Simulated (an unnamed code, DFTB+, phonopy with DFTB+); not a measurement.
**Lithium (Im-3m): cheap methods against DFT phonons**

What does a cheap method lose on the vibrations of Lithium (Im-3m)?

Program: the unnamed code. Level of theory: DFT LDA, scalar-relativistic, plane waves, PAW (first level). Results are calculated unless marked as measured.

## Step 1: Set-up

It takes space group Im-3m (No. 229, cubic). Conventional cell: a = 3.509 Å, b = 3.509 Å, c = 3.509 Å, α = 90.00°, β = 90.00°, γ = 90.00°. Li has 8 Li at 3.04 Å nearest.

## Step 2: A probe with smearing

A cheap run with smearing and empty bands tells whether the crystal has a gap, which sets the smearing width and the k meshes later on.

The input, input.yaml:

```yaml
crystal:
  lattice:
    - [1.75465, 1.75465, 1.75465]
    - [-1.75465, 1.75465, 1.75465]
    - [-1.75465, -1.75465, 1.75465]
  atoms:
    - { symbol: Li, position: [0.0, 0.0, 0.0] }
kpoints:
  mp_grid: { grid: [8, 8, 8] }
hamiltonian:
  xc: lda
scf:
  occupations: { method: gaussian, width: 0.1 }
output:
  forces: true
  stress: true
  eigenvalues: true
```

Command:

```sh
> dft run input.yaml --threads 2 --pin off --max-ram 5120MiB --backend cpu --events-out ev --progress --plain --runs-dir out
```

Numbers of over 12 decimals in the logs are rounded to 6 here.

The program printed:

```text
Engine: dft, x86_64-unknown-linux-gnu
Pseudopotentials: kind: paw
Pseudopotential: Li, paw, valence charge 3, recommended cutoff 420 eV (normal), Li.paw
Functional definition: SPW92
  exchange = slater_x
  correlation = pw_c
Crystal: 1 atoms, lattice volume = 21.609 Å³
Basis set: ecut = 420 eV, 429 PW (Γ)
Bands: 6, of which v1, the nominal top of the filled ones, is band 2 counted from 1 (1 counted from 0)
Symmetry: 48 space group operations
Space group: Im-3m (ITA 229), of the structure as read, at distance tolerance 2.8e-5 Å
k-points: 29 of 512
Non-local potential: Li, projectors of the file, l = 0: 3, l = 1: 2, l = 2: 1
PAW form: soft (Blöchl's): semilocal exchange-correlation on the pseudo side does not see the compensation charge
PAW one-centre angular grid: Li, 110 points (default); XC on 64 Gauss nodes
[...]
E_vxc        = -12.665109  (∫ρ·V_xc dr)
  E_paw        = -18.455804  (= ΣΔE_a)
  E_vpaw       = -11.315917  (= ΣTr[D̂ρ^β])
  E_aug_tail   = 0.000010  (compensation charges beyond the density's cutoff)
  E_ewald      = -67.197595
  E_smearing   = -0.005593  (= −TS)
  E_closure    = 0.000000  (closes the sum)
  Σ components = -201.616924   (vs F -201.616924, Δ=0.00e0)
--- Forces (eV/Å), atoms counted from 1 ---
  atom   1  Li     0.00000000     0.00000000     0.00000000
  max |Σ_I F_I| component: 1.28e-32 eV/Å
--- Stress (GPa, compression-positive) ---
       -1.512488      -0.000000      -0.000000
        0.000000      -1.512488      -0.000000
       -0.000000      -0.000000      -1.512488
  P = ⅓ Tr σ = -1.5125 GPa (-15.125 kbar)
--- Band table (eV; the first three rows and the last of 29) ---
  k-point 0: bands = ["-45.0086", "-2.7134", "14.4022", "14.4022", "14.4022", "19.2876"]
  k-point 1: bands = ["-45.0061", "-2.4286", "12.6493", "13.3305", "13.9719", "17.1858"]
  k-point 2: bands = ["-45.0002", "-1.5754", "8.9789", "11.8124", "13.0168", "15.3592"]
  k-point 28: bands = ["-44.9803", "5.9233", "5.9233", "5.9233", "8.2788", "8.2788"]
[key lines of the parts left out:]
SCF converged after 6 iterations
Free energy (F): -201.616924 eV
Fermi energy:    0.754710 eV
```

It took 0.42 s on 2 threads of Intel Xeon Platinum 8259CL at 2.50GHz (Skylake/Cascade Lake), shared host; peak memory 0.29 GiB; 0.64 s of CPU time.

Worked out from the results:

```
pressure          : -1.512 GPa
volume per atom   : 21.61 Å³
gap on the k-mesh : 0 eV
```

No gap opens on this mesh, so smearing is kept; the start stands at -1.5 GPa.

## Step 3: Relaxing the cell and atoms

Harmonic phonons need atoms free of forces, and the cell at zero pressure is wanted, so the reference level first brings cell and atoms to rest.

input.yaml, the sections that differ from step 2:

```yaml
kpoints:
  mp_grid: { grid: [14, 14, 14] }
output:
  forces: true
  stress: true
  eigenvalues: true
  write_density: true
  write_potential: true
  elf: true
  volumetric_format: npy
relax:
  adjacent_minimum: "off"
  f_tol: 0.005
  max_steps: 80
  cell: { stress_tol: 0.05 }
# crystal, hamiltonian, scf: as in step 2
```

The program printed:

```text
[...]
Crystal: 1 atoms, lattice volume = 21.609 Å³
Basis set: ecut = 420 eV, 429 PW (Γ)
Bands: 6, of which v1, the nominal top of the filled ones, is band 2 counted from 1 (1 counted from 0)
Symmetry: 48 space group operations
[...]
k-points: 104 of 2744
[...]
SCF iter   1: F=—  HF=-201.630482 eV  |F-HF|=—  |Δ(HF+E_count)|=         —  Δρ=4.24e-3  dr2=1.04e-3  ethr=1.77e-3  ⟨swp⟩=3.2  Hψ=4745  notcnv=0
[...]
SCF iter   6: F=-201.626226 eV  HF=-201.626226 eV  |F-HF|=2.84e-14  |Δ(HF+E_count)|=  7.67e-13  Δρ=4.53e-9  dr2=1.74e-15  ethr=1.00e-12  ⟨swp⟩=3.6  Hψ=2197  notcnv=0
SCF 1 converged in 6 iterations: F = -201.626226 eV  dr2 = 1.74e-15
[...]
relax step   1: F+E_penalty+E_count = -201.62622583 eV  Δ(F+E_penalty+E_count) = +0.000e0 eV  max|allowed force component| = 0.000e0 eV/Å  Δτ_max = 0.0000 Å  P = -1.539 GPa  Ω = 21.609 Å³  (6 SCF iters, accepted)
[...]
relax step   2: F+E_penalty+E_count = -201.63505605 eV  Δ(F+E_penalty+E_count) = -8.830e-3 eV  max|allowed force component| = 0.000e0 eV/Å  Δτ_max = 0.0000 Å  P = -0.980 GPa  Ω = 20.499 Å³  energy of the carried Pulay correction = +2.559e-5 eV  (3 SCF iters, dr2 threshold 1.00e-7 eV, accepted)
[...]
relax step   4: F+E_penalty+E_count = -201.63979347 eV  Δ(F+E_penalty+E_count) = -1.342e-4 eV  max|allowed force component| = 0.000e0 eV/Å  Δτ_max = 0.0000 Å  P = +0.013 GPa  Ω = 19.026 Å³  energy of the carried Pulay correction = +6.335e-5 eV  (3 SCF iters, dr2 threshold 9.27e-8 eV, accepted)
[...]
relax step   5: F+E_penalty+E_count = -201.63971909 eV  Δ(F+E_penalty+E_count) = +7.438e-5 eV  max|allowed force component| = 0.000e0 eV/Å  Δτ_max = 0.0000 Å  P = +0.014 GPa  Ω = 19.026 Å³  stress off target by 1.39e-2 GPa  SCF on the basis re-selected at this cell (its energy is not comparable with the rows above)  (4 SCF iters)
basis re-selected at this cell: Δ(F+E_penalty+E_count) = +7.438e-5 eV, ΔP = +0.001 GPa vs the last step (what re-selecting the basis moved, of the pressure what is left beyond the Pulay correction that the steps carried, after the strain that the cell walked since its last selection, with what the two solves' SCF thresholds leave and, on support functions, any second-order correction that the steps lacked; it is no measure of the basis error at this ecutwfc). The dense FFT grid was sized anew with the basis: this SCF ran on 20×20×20 points, the steps before it on 24×24×24, so part of this shift can come from that change (see relax.cell in the input reference). [rest of the remark cut]
SCF converged after 4 iterations
Free energy (F): -201.639719 eV
[...]
Internal energy: -201.636254 eV  (E = F + TS)
E sigma→0 (E₀):  -201.637986 eV
Entropy (-TS):   -0.003466 eV (-3.466 meV/atom)
Fermi energy:    1.101506 eV
[...]
--- Stress (GPa, compression-positive) ---
        0.013947      -0.000000       0.000000
       -0.000000       0.013947       0.000000
       -0.000000      -0.000000       0.013947
  P = ⅓ Tr σ = 0.0139 GPa (0.139 kbar)
--- Band table (eV; the first three rows and the last of 104) ---
[...]
--- Relaxed structure (4 steps of the walk, 4 accepted, 1 SCFs on fresh bases) ---
  F+E_penalty+E_count = -201.63971909 eV   max|allowed force component| = 0.000e0 eV/Å   (the final SCF, on the basis selected at the relaxed cell)
  cell:  # Å, volume = 19.0259 Å³
    - [1.681752, 1.681752, 1.681752]
    - [-1.681752, 1.681752, 1.681752]
    - [-1.681752, -1.681752, 1.681752]
  atoms:
    - { symbol: Li, position: [0.0, 0.0, 0.0] }
```

Wall time 4.4 s (2 threads); peak memory 0.33 GiB; 8 s of CPU time.

Step by step:

```csv
step,energy less that of the first step (eV),largest force component (eV/Å),pressure (GPa),volume (Å³)
1,0.0000,0.0000,-1.54,21.61
2,-0.0088,0.0000,-0.98,20.50
3,-0.0134,0.0000,0.19,18.81
4,-0.0136,0.0000,0.01,19.03
5*,-0.0135,0.0000,0.01,19.03
```

Relaxation steps marked * repeat the geometry before them on a plane-wave basis chosen anew for their cell, so energy and pressure can jump there.

```csv
"conventional cell, symmetrised",before,after,change
a (Å),3.509,3.364,-4.2 %
b (Å),3.509,3.364,-4.2 %
c (Å),3.509,3.364,-4.2 %
volume (Å³/atom),21.61,19.03,-12.0 %
```

Final coordinates:

```
Li
1.0
     1.68175    1.68175    1.68175
    -1.68175    1.68175    1.68175
    -1.68175   -1.68175    1.68175
Li
1
Direct
  0.00000 0.00000 0.00000
```

Worked out from the results:

```
pressure        : 0.01395 GPa
volume per atom : 19.03 Å³
```

## Step 4: Relaxing the cell and atoms

The relaxed cell has no gap, so the search is taken up again with smearing on a denser mesh.

input.yaml, the sections that differ from step 3:

```yaml
crystal:
  lattice:
    - [1.6817515249, 1.6817515249, 1.6817515249]
    - [-1.6817515249, 1.6817515249, 1.6817515249]
    - [-1.6817515249, -1.6817515249, 1.6817515249]
  atoms:
    - { symbol: Li, position: [0.0, 0.0, 0.0] }
kpoints:
  mp_grid: { grid: [16, 16, 16] }
# hamiltonian, scf, output, relax: as in step 3
```

The program printed:

```text
[...]
Crystal: 1 atoms, lattice volume = 19.026 Å³
Basis set: ecut = 420 eV, 369 PW (Γ)
Bands: 6, of which v1, the nominal top of the filled ones, is band 2 counted from 1 (1 counted from 0)
Symmetry: 48 space group operations
[...]
k-points: 145 of 4096
[...]
SCF iter   1: F=—  HF=-201.645618 eV  |F-HF|=—  |Δ(HF+E_count)|=         —  Δρ=4.52e-3  dr2=1.05e-3  ethr=1.77e-3  ⟨swp⟩=3.3  Hψ=6637  notcnv=0
[...]
SCF iter   6: F=-201.641284 eV  HF=-201.641284 eV  |F-HF|=0.00e0  |Δ(HF+E_count)|=  6.82e-13  Δρ=2.21e-9  dr2=3.32e-16  ethr=1.00e-12  ⟨swp⟩=3.6  Hψ=3057  notcnv=0
the search or the solves at the SCF's close seem to have found levels that the self-consistency loop had missed (the run counts 1). By its estimate they hold under 1e-12 electrons; where the run keeps them, the occupations were computed again with them
SCF 1 converged in 6 iterations: F = -201.641284 eV  dr2 = 3.32e-16
[...]
relax step   1: F+E_penalty+E_count = -201.64128405 eV  Δ(F+E_penalty+E_count) = +0.000e0 eV  max|allowed force component| = 0.000e0 eV/Å  Δτ_max = 0.0000 Å  P = -0.002 GPa  Ω = 19.026 Å³  (6 SCF iters, accepted)
[...]
eigensolver tolerance schedule: the retry pair's looser diagonalisation over-reported the residual by 6919323.27 of it (diagonalisation noise at 0.23 of the residual, at the tolerance the schedule requests for it); recorded, not acted on — ethr = c·dr2/N_el stays at c = 1.0e-1
[...]
SCF 2 converged in 2 iterations: F = -201.641284 eV  dr2 = 7.95e-17
relax step   2: F+E_penalty+E_count = -201.64128405 eV  Δ(F+E_penalty+E_count) = -1.137e-13 eV  max|allowed force component| = 0.000e0 eV/Å  Δτ_max = 0.0000 Å  P = -0.002 GPa  Ω = 19.026 Å³  stress off target by 2.16e-3 GPa  SCF on the basis re-selected at this cell (its energy is not comparable with the rows above)  (2 SCF iters)
basis re-selected at this cell: Δ(F+E_penalty+E_count) = -1.137e-13 eV, ΔP = -0.000 GPa vs the last step (what re-selecting the basis moved, of the pressure what is left beyond the Pulay correction that the steps carried, after the strain that the cell walked since its last selection, with what the two solves' SCF thresholds leave and, on support functions, any second-order correction that the steps lacked; it is no  [...]
SCF converged after 2 iterations
Free energy (F): -201.641284 eV
[...]
Internal energy: -201.638337 eV  (E = F + TS)
E sigma→0 (E₀):  -201.639810 eV
Entropy (-TS):   -0.002947 eV (-2.947 meV/atom)
Fermi energy:    1.102916 eV
[...]
--- Stress (GPa, compression-positive) ---
       -0.002165      -0.000000      -0.000000
       -0.000000      -0.002165       0.000000
        0.000000       0.000000      -0.002165
  P = ⅓ Tr σ = -0.0022 GPa (-0.022 kbar)
--- Band table (eV; the first three rows and the last of 145) ---
[...]
--- Relaxed structure (1 steps of the walk, 1 accepted, 1 SCFs on fresh bases) ---
[...]
cell:  # Å, volume = 19.0259 Å³
    - [1.6817515249, 1.6817515249, 1.6817515249]
    - [-1.6817515249, 1.6817515249, 1.6817515249]
    - [-1.6817515249, -1.6817515249, 1.6817515249]
  atoms:
    - { symbol: Li, position: [0.0, 0.0, 0.0] }
```

Elapsed: 2.2 s, on 2 threads; peak memory 0.34 GiB; 3.9 s of CPU time.

Little changed from the start: no atom moved by 0.005 Å and no cell edge by 0.1 %.

Numbers from this step:

| Quantity | Value |
| --- | --- |
| pressure | -0.002165 GPa |

## Step 5: Tight relaxation

Linear response wants forces and stress near zero, so the relaxation is tightened. Mesh or smearing change with it, which can move the cell a little.

input.yaml, the sections that differ from step 4:

```yaml
scf:
  occupations: { method: methfessel_paxton, width: 0.15 }
relax:
  adjacent_minimum: "off"
  f_tol: 0.001
  max_steps: 60
  cell: { stress_tol: 0.01 }
# crystal, kpoints, hamiltonian, output: as in step 4
```

The program printed:

```text
[...]
Crystal: 1 atoms, lattice volume = 19.026 Å³
Basis set: ecut = 420 eV, 369 PW (Γ)
Bands: 6, of which v1, the nominal top of the filled ones, is band 2 counted from 1 (1 counted from 0)
Symmetry: 48 space group operations
[...]
k-points: 145 of 4096
[...]
SCF iter   1: F=—  HF=-201.644415 eV  |F-HF|=—  |Δ(HF+E_count)|=         —  Δρ=4.52e-3  dr2=1.05e-3  ethr=1.77e-3  ⟨swp⟩=3.5  Hψ=6605  notcnv=0
[...]
SCF iter   5: F=-201.640085 eV  HF=-201.640085 eV  |F-HF|=9.66e-13  |Δ(HF+E_count)|=   1.49e-9  S|Δr|=    0.00e0  Δρ=8.50e-8  dr2=7.19e-13  ethr=1.13e-10  ⟨swp⟩=3.4  Hψ=2588  notcnv=0
SCF 1 converged in 5 iterations: F = -201.640085 eV  dr2 = 7.19e-13
[...]
relax step   1: F+E_penalty+E_count = -201.64008498 eV  Δ(F+E_penalty+E_count) = +0.000e0 eV  max|allowed force component| = 0.000e0 eV/Å  Δτ_max = 0.0000 Å  P = -0.002 GPa  Ω = 19.026 Å³  (5 SCF iters, dr2 threshold 1.00e-7 eV, accepted)
[...]
SCF 2 converged in 2 iterations: F = -201.640085 eV  dr2 = 2.03e-13
relax step   2: F+E_penalty+E_count = -201.64008498 eV  Δ(F+E_penalty+E_count) = +0.000e0 eV  max|allowed force component| = 0.000e0 eV/Å  Δτ_max = 0.0000 Å  P = -0.002 GPa  Ω = 19.026 Å³  stress off target by 1.72e-3 GPa  SCF on the basis re-selected at this cell (its energy is not comparable with the rows above)  (2 SCF iters)
[...]
SCF converged after 2 iterations
Stability not checked: this state was not tested for a lower state beside it, because cold or Methfessel-Paxton smearing, or corrected tetrahedra, fill the levels in a way that the test cannot read (fill_not_monotonic; see scf.lower_state_search)
Free energy (F): -201.640085 eV
[...]
Internal energy: -201.639306 eV  (E = F + TS)
E sigma→0 (E₀):  -201.639890 eV
Entropy (-TS):   -0.000779 eV (-0.779 meV/atom)
Fermi energy:    1.101816 eV
[...]
--- Stress (GPa, compression-positive) ---
       -0.001716       0.000000      -0.000000
       -0.000000      -0.001716      -0.000000
       -0.000000       0.000000      -0.001716
  P = ⅓ Tr σ = -0.0017 GPa (-0.017 kbar)
--- Band table (eV; the first three rows and the last of 145) ---
[...]
--- Relaxed structure (1 steps of the walk, 1 accepted, 1 SCFs on fresh bases) ---
[...]
cell:  # Å, volume = 19.0259 Å³
    - [1.6817515249, 1.6817515249, 1.6817515249]
    - [-1.6817515249, 1.6817515249, 1.6817515249]
    - [-1.6817515249, -1.6817515249, 1.6817515249]
  atoms:
    - { symbol: Li, position: [0.0, 0.0, 0.0] }
```

It took 1.9 s on 2 threads; peak memory 0.32 GiB; 3.4 s of CPU time.

Little changed from the start: no atom moved by 0.005 Å and no cell edge by 0.1 %.

Worked out from the results:

```yaml
pressure: -0.001716 GPa
```

The pressure is down to 0.002 GPa, small enough for phonons.

## Step 6: Linear response in the unnamed code

Linear response needs no supercell and no finite shift, so it serves as the reference.

input.yaml, the sections that differ from step 5:

```yaml
output:
  eigenvalues: true
phonons:
  method: dfpt
  qmesh: [4, 4, 4]
  temperatures: { t_max: 1000, t_step: 50 }
  qpath:
    path:
      - [[0.0, 0.0, 0.0], [0.5, 0.5, -0.5], [0.5, 0.0, -0.5], [0.0, 0.0, 0.0], [0.75, 0.25, -0.25], [0.5, 0.5, -0.5]]
      - [[0.75, 0.25, -0.25], [0.5, 0.0, -0.5]]
    npoints: 12
# crystal, kpoints, hamiltonian, scf: as in step 5
# relax: removed
```

The program printed:

```text
[...]
Crystal: 1 atoms, lattice volume = 19.026 Å³
Basis set: ecut = 420 eV, 369 PW (Γ), exchange–correlation on 40×40×40 points (8 copies of the dense FFT grid, shifted against one another)
Bands: 6, of which v1, the nominal top of the filled ones, is band 2 counted from 1 (1 counted from 0)
Symmetry: 48 space group operations
k-points: 145 of 4096
[...]
SCF iter   1: F=—  HF=-201.644415 eV  |F-HF|=—  |Δ(HF+E_count)|=         —  Δρ=4.52e-3  dr2=1.05e-3  ethr=1.77e-3  ⟨swp⟩=3.5  Hψ=6605  notcnv=0
[...]
SCF iter   5: F=-201.640085 eV  HF=-201.640085 eV  |F-HF|=1.34e-12  |Δ(HF+E_count)|=   1.62e-9  S|Δr|=    0.00e0  Δρ=1.00e-7  dr2=9.89e-13  ethr=1.00e-12  ⟨swp⟩=4.1  Hψ=3174  notcnv=0
[...]
SCF 1 converged in 5 iterations: F = -201.640085 eV  dr2 = 9.89e-13
[...]
NSCF: frozen V_eff on 145 k-points
[...]
DFPT response loops at q = (0, 0, 0) (fractional): preconditioner auto → Kerker (q_TF=auto, 2.005 Å⁻¹) (partly filled bands, converged f_vac=0.000); β = 1.00, the filter's whole step (`scf.mixing.beta` (0.50) is not read by the response loops under this deck's `scf.mixing.preconditioner`; to damp them name `kerker` or `kerker_dos`, under which they read `scf.mixing.beta`, and type it under 1.00, their step now; both keys bind the ground state too); Broyden in place of MSR1
[...]
SCF converged after 5 iterations
[...]
Free energy (F): -201.640085 eV
[...]
Internal energy: -201.639306 eV  (E = F + TS)
E sigma→0 (E₀):  -201.639890 eV
Entropy (-TS):   -0.000779 eV (-0.779 meV/atom)
Fermi energy:    1.101816 eV
[...]
--- Band table (eV; the first three rows and the last of 145) ---
[...]
--- Phonons (Γ-DFPT): 1 representative perturbation + reference (Σ response iterations 3) ---
  ASR residual: 3.027e-5 → 0.000e0 eV/Å²; symmetrization residual: 2.415e-14 eV/Å²
  ASR residual per site (eV/Å²): 3.03e-5
  Γ frequencies (cm⁻¹): 0.00 0.00 0.00
--- Phonons (arbitrary-q DFPT): 8 irreducible q on the 4×4×4 mesh ---
  q = [0.0000, 0.0000, 0.0000] (star 1, of the zone-centre solve; hermiticity 2.27e-10, symmetrization 6.84e-10): -0.00 -0.00 -0.00
  q = [0.0000, 0.0000, 0.2500] (star 12, 2 solved perturbations in 3336 linear systems a pass and spin channel, the states on 2176 of 4096 k-point pairs; hermiticity 3.53e-8, symmetrization 1.70e-8): 23.54 132.33 233.62
[...]
q = [0.2500, -0.2500, 0.2500] (star 2, 1 solved perturbation on 589 of 4096 k-point pairs; hermiticity 4.15e-9, symmetrization 2.07e-9): 273.98 273.98 273.98
[...]
sum rule: each row above includes the acoustic sum rule's correction from the zone centre's row sums; it moved no ω² by more than (1.09 cm⁻¹)²
  mesh force constants: q→R imaginary residual 0.00e0; ASR residual 3.027e-5 → 0.000e0 eV/Å²; symmetrization residual 5.657e-16 eV/Å²
  interpolated dispersion: 74 rows × 3 modes
  density of states and harmonic sums: on the 28×28×28 q-mesh, interpolated from the force constants of a 4×4×4 supercell (no non-analytic term)
  largest difference from the sums on the solved wave vectors: F 1.29e-2 eV, S 1.82e-5 and C_V 3.79e-6 eV/K
  zero-point energy: 0.040886 eV/cell   skipped modes (ω ≤ 0): 8, of them read as no rigid motion or as one in doubt: 5 (2.733e-3 modes/cell left out, lowest -21.34 cm⁻¹)   left out of the sums: 9.57e-4 of the cell's modes: C_V's classical limit lies that fraction below 3 k_B per atom; for a crystal, a wire or a layer, F and S can be off by more, and a phonons.interpolated_qmesh denser along its periods is the remedy for the sampling
```

The job ended after 78 s (2 threads; peak memory 1.1 GiB; 2.5 min of CPU time).

Numbers from this step:

| Item | Value |
| --- | --- |
| sum-rule residual before enforcement | 3.03e-5 eV/Å² |
| lowest frequency on the path | -21.37 cm⁻¹ |
| share of modes beyond 3i cm⁻¹ on the dense interpolated mesh | 0.0017 |
| lowest mode on the q mesh (acoustic ones at the zone centre apart) | 23.54 cm⁻¹ |

Frequencies (cm⁻¹) at each irreducible wavevector; negative means imaginary. Frequencies by wavevector:

```csv
q (fractions),star,mode 1,mode 2,mode 3
0 0 0,1,0,0,0
0 0 0.25,12,23.54,132.3,233.6
0 0 -0.5,6,24.61,180.5,332.2
0 0.25 -0.5,24,127.5,258.9,311.1
0.25 0.25 0.25,6,220.1,230.7,230.7
0.25 0.25 -0.5,12,223.6,291.4,324.5
0.25 -0.25 0.25,2,274,274,274
-0.5 -0.5 -0.5,1,343.5,343.5,343.5
```

The lowest mode on the 4×4×4 mesh, acoustic ones at Γ apart, lies at 24 cm⁻¹. Between the solved points the interpolation dips to 21i cm⁻¹, which a larger supercell would have to confirm.

[end of part 1 of 3]

[Host names and launcher messages were left out of these logs when they were recorded.]

[Logs are printed without paths, hosts, clocks, repeated set-up lines and the standing remarks that a program may print on its own settings, such as how far it seeks lower states.]

[Hosts, paths, dates, database ids (printed as entryN), source tags and the programs' standing remarks are cut or masked in the printed files.]
